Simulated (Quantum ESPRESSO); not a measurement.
# Grüneisen parameters and expansion of ScF3 (Pm-3m), part 4 of 8

Aim: how the vibrations of ScF3 shift with volume, and the expansion that follows.

Measurements to reproduce:
- volume expansion coefficient -24 1e-6/K near room temperature (given in “Descriptors for thermal expansion in solids”, 2017, arXiv:1701.03966)

Quantum ESPRESSO 7.5; DFT LDA, scalar-relativistic, plane waves, GBRV ultrasoft pseudopotentials.

So far. Step 3 (Relaxation): After the last step pw.x solved the final cell once more on a basis chosen for it, which moves the energy without moving the atoms. Step 4 (Ground state at this cell): On a basis chosen for the relaxed cell the pressure is -0.012 GPa, small enough for phonons.

## 5. Zone-centre response

In a polar crystal the Born charges and ε∞ give the long-range dipole term that a finite supercell misses. They are those of this k-mesh and were not tested on a denser one; where the gap is small they converge slowly, and the LO modes with them.

File ph.in:

```
phonons
&inputph
   prefix = 'x'
   outdir = './tmp'
   fildyn = 'x.dyn'
   tr2_ph = 1.0d-18
   epsil = .true.
/
0.000000000 0.000000000 0.000000000
```

File scf.in:

```
&control
   calculation = 'scf'
   prefix = 'x'
   outdir = './tmp'
   pseudo_dir = './pseudo'
   tprnfor = .true.
   tstress = .true.
/
&system
   ibrav = 0
   nat = 4
   ntyp = 2
   ecutwfc = 45.0
   ecutrho = 270.0
   occupations = 'fixed'
   nbnd = 18
/
&electrons
   conv_thr = 1.0d-12
   mixing_beta = 0.7
   electron_maxstep = 100
/
ATOMIC_SPECIES
 Sc     44.9559  Sc.upf
 F      18.9984  F.upf
CELL_PARAMETERS angstrom
     3.972976608    0.000000000    0.000000000
     0.000000000    3.972976608    0.000000000
     0.000000000    0.000000000    3.972976608
ATOMIC_POSITIONS crystal
 Sc     0.000000000   0.000000000   0.000000000
 F      0.500000000   0.000000000   0.000000000
 F      0.000000000   0.500000000   0.000000000
 F      0.000000000   0.000000000   0.500000000
K_POINTS automatic
 4 4 4 0 0 0
```

Run with:

```bash
$ OMP_NUM_THREADS=1 mpirun -n 8 ph.x -nk 8 -in ph.in > ph.out
```

What it wrote:

```text
[banner, memory and clock lines left out]
Program PHONON v.7.5

     ./tmp/x.save/

     IMPORTANT: XC functional enforced from input :
     Exchange-correlation= PZ
                           (   1   1   0   0   0   0   0)
     Any further DFT definition will be discarded
     Please, verify this is what you really want

     G-vector sticks info

     Reading collected, re-writing distributed wavefunctions in ./tmp/

     Number and degeneracy of irreps per q-point
       N         xq(1)         xq(2)         xq(3)   N irreps
       1   0.000000000   0.000000000   0.000000000       4
        3   3   3   3

     Calculation of q =    0.0000000   0.0000000   0.0000000

     phonons

     bravais-lattice index     =            0
     lattice parameter (alat)  =       7.5078  a.u.
     unit-cell volume          =     423.1990 (a.u.)^3
     number of atoms/cell      =            4
     number of atomic types    =            2
     kinetic-energy cut-off    =      45.0000  Ry
     charge density cut-off    =     270.0000  Ry
     convergence threshold     =      1.0E-18
     beta                      =       0.7000
     number of iterations used =            4
     Exchange-correlation= PZ
                           (   1   1   0   0   0   0   0)

     celldm(1)=    7.50784  celldm(2)=    0.00000  celldm(3)=    0.00000
     celldm(4)=    0.00000  celldm(5)=    0.00000  celldm(6)=    0.00000

     crystal axes: (cart. coord. in units of alat)
               a(1) = (  1.0000  0.0000  0.0000 )
               a(2) = (  0.0000  1.0000  0.0000 )
               a(3) = (  0.0000  0.0000  1.0000 )

     reciprocal axes: (cart. coord. in units 2 pi/alat)
               b(1) = (  1.0000  0.0000  0.0000 )
               b(2) = (  0.0000  1.0000  0.0000 )
               b(3) = (  0.0000  0.0000  1.0000 )

     Atoms inside the unit cell:

     Cartesian axes

     site n.  atom      mass           positions (alat units)
        1  Sc     44.9559   tau(    1) = (    0.00000    0.00000    0.00000  )
        2  F      18.9984   tau(    2) = (    0.50000    0.00000    0.00000  )
        3  F      18.9984   tau(    3) = (    0.00000    0.50000    0.00000  )
        4  F      18.9984   tau(    4) = (    0.00000    0.00000    0.50000  )

     Computing dynamical matrix for
                    q = (   0.0000000   0.0000000   0.0000000 )

     49 Sym.Ops. (with q -> -q+G )

     G cutoff =  385.5083  (  31559 G-vectors)     FFT grid: ( 40, 40, 40)
     G cutoff =  257.0056  (  17269 G-vectors)  smooth grid: ( 36, 36, 36)
     number of k points=    10
                       cart. coord. in units 2pi/alat
        k(    1) = (   0.0000000   0.0000000   0.0000000), wk =   0.0312500
        k(    2) = (   0.0000000   0.0000000   0.2500000), wk =   0.1875000
        k(    3) = (   0.0000000   0.0000000  -0.5000000), wk =   0.0937500
        k(    4) = (   0.0000000   0.2500000   0.2500000), wk =   0.3750000
        k(    5) = (   0.0000000   0.2500000  -0.5000000), wk =   0.3750000
        k(    6) = (   0.0000000  -0.5000000  -0.5000000), wk =   0.0937500
        k(    7) = (   0.2500000   0.2500000   0.2500000), wk =   0.2500000
        k(    8) = (   0.2500000   0.2500000  -0.5000000), wk =   0.3750000
        k(    9) = (   0.2500000  -0.5000000  -0.5000000), wk =   0.1875000
        k(   10) = (  -0.5000000  -0.5000000  -0.5000000), wk =   0.0312500

     PseudoPot. # 1 for Sc read from file:
     ./pseudo/Sc.upf
     Pseudo is Ultrasoft + core correction, Zval = 11.0
     Using radial grid of  849 points,  6 beta functions with:
                l(1) =   0
                l(2) =   0
                l(3) =   1
                l(4) =   1
                l(5) =   2
                l(6) =   2
     Q(r) pseudized with  6 coefficients,  rinner =    1.200   1.200   1.200
                                                       1.200   1.200

     PseudoPot. # 2 for F  read from file:
     ./pseudo/F.upf
     Pseudo is Ultrasoft, Zval =  7.0
     Using radial grid of  799 points,  4 beta functions with:
                l(1) =   0
                l(2) =   0
                l(3) =   1
                l(4) =   1
     Q(r) pseudized with  8 coefficients,  rinner =    0.950   0.950   0.950

     Mode symmetry, O_h (m-3m)  point group:

     Electric field:
     Dielectric constant
     Born effective charges as d Force / d E

     Atomic displacements:
     There are    4 irreducible representations

     Representation     1      3 modes -  To be done

     Representation     2      3 modes -  To be done

     Representation     3      3 modes -  To be done

     Representation     4      3 modes -  To be done

     Alpha used in Ewald sum =   2.5000

     Electric Fields Calculation

      thresh= 1.000E-02 alpha_mix =  0.700 |ddv_scf|^2 =  2.186E-08

      thresh= 1.479E-05 alpha_mix =  0.700 |ddv_scf|^2 =  2.818E-09

      thresh= 5.309E-06 alpha_mix =  0.700 |ddv_scf|^2 =  5.007E-11

      thresh= 7.076E-07 alpha_mix =  0.700 |ddv_scf|^2 =  1.599E-12

      thresh= 1.265E-07 alpha_mix =  0.700 |ddv_scf|^2 =  7.570E-15

      thresh= 8.701E-09 alpha_mix =  0.700 |ddv_scf|^2 =  2.667E-17

      thresh= 5.164E-10 alpha_mix =  0.700 |ddv_scf|^2 =  5.611E-19

     End of electric fields calculation

          Dielectric constant in cartesian axis

          (       2.279290701       0.000000000       0.000000000 )
          (       0.000000000       2.279290701       0.000000000 )
          (       0.000000000       0.000000000       2.279290701 )

          Effective charges (d Force / dE) in cartesian axis without acoustic sum rule applied (asr)

           atom    1  Sc    Mean Z*:        3.97536
      Ex  (        3.97536        0.00000        0.00000 )
      Ey  (        0.00000        3.97536        0.00000 )
      Ez  (        0.00000        0.00000        3.97536 )
           atom    2  F     Mean Z*:       -1.32973
      Ex  (       -2.70613        0.00000        0.00000 )
      Ey  (        0.00000       -0.64154        0.00000 )
      Ez  (        0.00000        0.00000       -0.64154 )
           atom    3  F     Mean Z*:       -1.32973
      Ex  (       -0.64154        0.00000        0.00000 )
      Ey  (        0.00000       -2.70613        0.00000 )
      Ez  (        0.00000        0.00000       -0.64154 )
           atom    4  F     Mean Z*:       -1.32973
      Ex  (       -0.64154        0.00000        0.00000 )
      Ey  (        0.00000       -0.64154        0.00000 )
      Ez  (        0.00000        0.00000       -2.70613 )

          Effective charges Sum: Mean:       -0.01384
             -0.01384        0.00000        0.00000
              0.00000       -0.01384        0.00000
              0.00000        0.00000       -0.01384

          Effective charges (d Force / dE) in cartesian axis with asr applied:
           atom    1  Sc    Mean Z*:        3.97882
      E*x (        3.97882        0.00000        0.00000 )
      E*y (        0.00000        3.97882        0.00000 )
      E*z (        0.00000        0.00000        3.97882 )
           atom    2  F     Mean Z*:       -1.32627
      E*x (       -2.70267        0.00000        0.00000 )
      E*y (        0.00000       -0.63808        0.00000 )
      E*z (        0.00000        0.00000       -0.63808 )
           atom    3  F     Mean Z*:       -1.32627
      E*x (       -0.63808        0.00000        0.00000 )
      E*y (        0.00000       -2.70267        0.00000 )
      E*z (        0.00000        0.00000       -0.63808 )
           atom    4  F     Mean Z*:       -1.32627
      E*x (       -0.63808        0.00000        0.00000 )
      E*y (        0.00000       -0.63808        0.00000 )
      E*z (        0.00000        0.00000       -2.70267 )

     Representation #   1 modes #   1   2   3

     Self-consistent Calculation

      thresh= 1.000E-02 alpha_mix =  0.700 |ddv_scf|^2 =  1.136E-06

      thresh= 1.066E-04 alpha_mix =  0.700 |ddv_scf|^2 =  4.000E-08

      thresh= 2.000E-05 alpha_mix =  0.700 |ddv_scf|^2 =  1.462E-09

      thresh= 3.824E-06 alpha_mix =  0.700 |ddv_scf|^2 =  8.427E-12

      thresh= 2.903E-07 alpha_mix =  0.700 |ddv_scf|^2 =  3.119E-14

      thresh= 1.766E-08 alpha_mix =  0.700 |ddv_scf|^2 =  6.220E-16

      thresh= 2.494E-09 alpha_mix =  0.700 |ddv_scf|^2 =  3.020E-18

      thresh= 1.738E-10 alpha_mix =  0.700 |ddv_scf|^2 =  2.408E-20

     End of self-consistent calculation

     Convergence has been achieved

     Representation #   2 modes #   4   5   6

     Self-consistent Calculation

      thresh= 1.000E-02 alpha_mix =  0.700 |ddv_scf|^2 =  7.736E-07

[...]
End of self-consistent calculation

     Convergence has been achieved

     Representation #   3 modes #   7   8   9

     Self-consistent Calculation

[...]
thresh= 8.088E-10 alpha_mix =  0.700 |ddv_scf|^2 =  1.291E-18

      thresh= 1.136E-10 alpha_mix =  0.700 |ddv_scf|^2 =  3.234E-20

     End of self-consistent calculation

     Convergence has been achieved

     Representation #   4 modes #  10  11  12

     Self-consistent Calculation

      thresh= 1.000E-02 alpha_mix =  0.700 |ddv_scf|^2 =  4.729E-07

      thresh= 6.876E-05 alpha_mix =  0.700 |ddv_scf|^2 =  4.354E-10

      thresh= 2.087E-06 alpha_mix =  0.700 |ddv_scf|^2 =  1.980E-12

      thresh= 1.407E-07 alpha_mix =  0.700 |ddv_scf|^2 =  5.391E-15

      thresh= 7.342E-09 alpha_mix =  0.700 |ddv_scf|^2 =  2.659E-17

      thresh= 5.157E-10 alpha_mix =  0.700 |ddv_scf|^2 =  4.861E-19

     End of self-consistent calculation

     Convergence has been achieved

     Number of q in the star =    1
     List of q in the star:
          1   0.000000000   0.000000000   0.000000000

          Dielectric constant in cartesian axis

          (       2.279290701       0.000000000       0.000000000 )
          (       0.000000000       2.279290701       0.000000000 )
          (       0.000000000       0.000000000       2.279290701 )

          Effective charges (d Force / dE) in cartesian axis without acoustic sum rule applied (asr)

           atom    1  Sc    Mean Z*:        3.97536
      Ex  (        3.97536        0.00000        0.00000 )
      Ey  (        0.00000        3.97536        0.00000 )
      Ez  (        0.00000        0.00000        3.97536 )
           atom    2  F     Mean Z*:       -1.32973
      Ex  (       -2.70613        0.00000        0.00000 )
      Ey  (        0.00000       -0.64154        0.00000 )
      Ez  (        0.00000        0.00000       -0.64154 )
           atom    3  F     Mean Z*:       -1.32973
      Ex  (       -0.64154        0.00000        0.00000 )
      Ey  (        0.00000       -2.70613        0.00000 )
      Ez  (        0.00000        0.00000       -0.64154 )
           atom    4  F     Mean Z*:       -1.32973
      Ex  (       -0.64154        0.00000        0.00000 )
      Ey  (        0.00000       -0.64154        0.00000 )
      Ez  (        0.00000        0.00000       -2.70613 )

          Effective charges Sum: Mean:       -0.01384
             -0.01384        0.00000        0.00000
              0.00000       -0.01384        0.00000
              0.00000        0.00000       -0.01384

          Effective charges (d Force / dE) in cartesian axis with asr applied:
           atom    1  Sc    Mean Z*:        3.97882
      E*x (        3.97882        0.00000        0.00000 )
      E*y (        0.00000        3.97882        0.00000 )
      E*z (        0.00000        0.00000        3.97882 )
           atom    2  F     Mean Z*:       -1.32627
      E*x (       -2.70267        0.00000        0.00000 )
      E*y (        0.00000       -0.63808        0.00000 )
      E*z (        0.00000        0.00000       -0.63808 )
           atom    3  F     Mean Z*:       -1.32627
      E*x (       -0.63808        0.00000        0.00000 )
      E*y (        0.00000       -2.70267        0.00000 )
      E*z (        0.00000        0.00000       -0.63808 )
           atom    4  F     Mean Z*:       -1.32627
      E*x (       -0.63808        0.00000        0.00000 )
      E*y (        0.00000       -0.63808        0.00000 )
      E*z (        0.00000        0.00000       -2.70267 )

     Diagonalizing the dynamical matrix

     q = (    0.000000000   0.000000000   0.000000000 )

 **************************************************************************
     freq (    1) =      -0.294478 [THz] =      -9.822741 [cm-1]
     freq (    2) =      -0.294478 [THz] =      -9.822741 [cm-1]
     freq (    3) =      -0.294478 [THz] =      -9.822741 [cm-1]
     freq (    4) =       3.688971 [THz] =     123.050841 [cm-1]
     freq (    5) =       3.688971 [THz] =     123.050841 [cm-1]
     freq (    6) =       3.688971 [THz] =     123.050841 [cm-1]
     freq (    7) =       5.613452 [THz] =     187.244594 [cm-1]
     freq (    8) =       5.613452 [THz] =     187.244594 [cm-1]
     freq (    9) =       5.613452 [THz] =     187.244594 [cm-1]
     freq (   10) =      14.724794 [THz] =     491.166266 [cm-1]
     freq (   11) =      14.724794 [THz] =     491.166266 [cm-1]
     freq (   12) =      14.724794 [THz] =     491.166266 [cm-1]
 **************************************************************************

     Mode symmetry, O_h (m-3m)  point group:

     freq (   1-   3) =         -9.8  [cm-1]   --> T_1u G_15  G_4- I
     freq (   4-   6) =        123.1  [cm-1]   --> T_2u G_25  G_5-
     freq (   7-   9) =        187.2  [cm-1]   --> T_1u G_15  G_4- I
     freq (  10-  12) =        491.2  [cm-1]   --> T_1u G_15  G_4- I
```

Run time: 82 s. Hardware: 8 MPI ranks of Arm Neoverse V1, shared host; 11 min of CPU time.

ε∞:

```
2.28 0.00 0.00
0.00 2.28 0.00
0.00 0.00 2.28
```

Born charge (rows field, columns displacement), before the sum rule (e), principal values of the symmetric part by kind of site:

| atom | atoms with these values | low | middle | high | mean |
| --- | --- | --- | --- | --- | --- |
| Sc1 | 1 | 3.98 | 3.98 | 3.98 | 3.98 |
| F2 | 3 | -2.71 | -0.64 | -0.64 | -1.33 |

In full for F2:

```
-2.71  0.00  0.00
 0.00 -0.64  0.00
 0.00  0.00 -0.64
```

The Born charges sum to zero within 0.014 e; the rest is removed before use. Acoustic frequencies in this log differ from zero by the error of the sum rule, which ph.x does not impose.

(Continued in part 5 of 8.)

[Logs are printed without paths, hosts, clocks, repeated set-up lines and the standing remarks that a program may print on its own settings, such as how far it seeks lower states.]

[Hosts, paths, dates, database ids (printed as entryN), source tags and the programs' standing remarks are cut or masked in the printed files.]

[A step with changed settings may run another functional than the one named; its input shows which.]

[Of the runs on displaced cells, only some may be shown.]
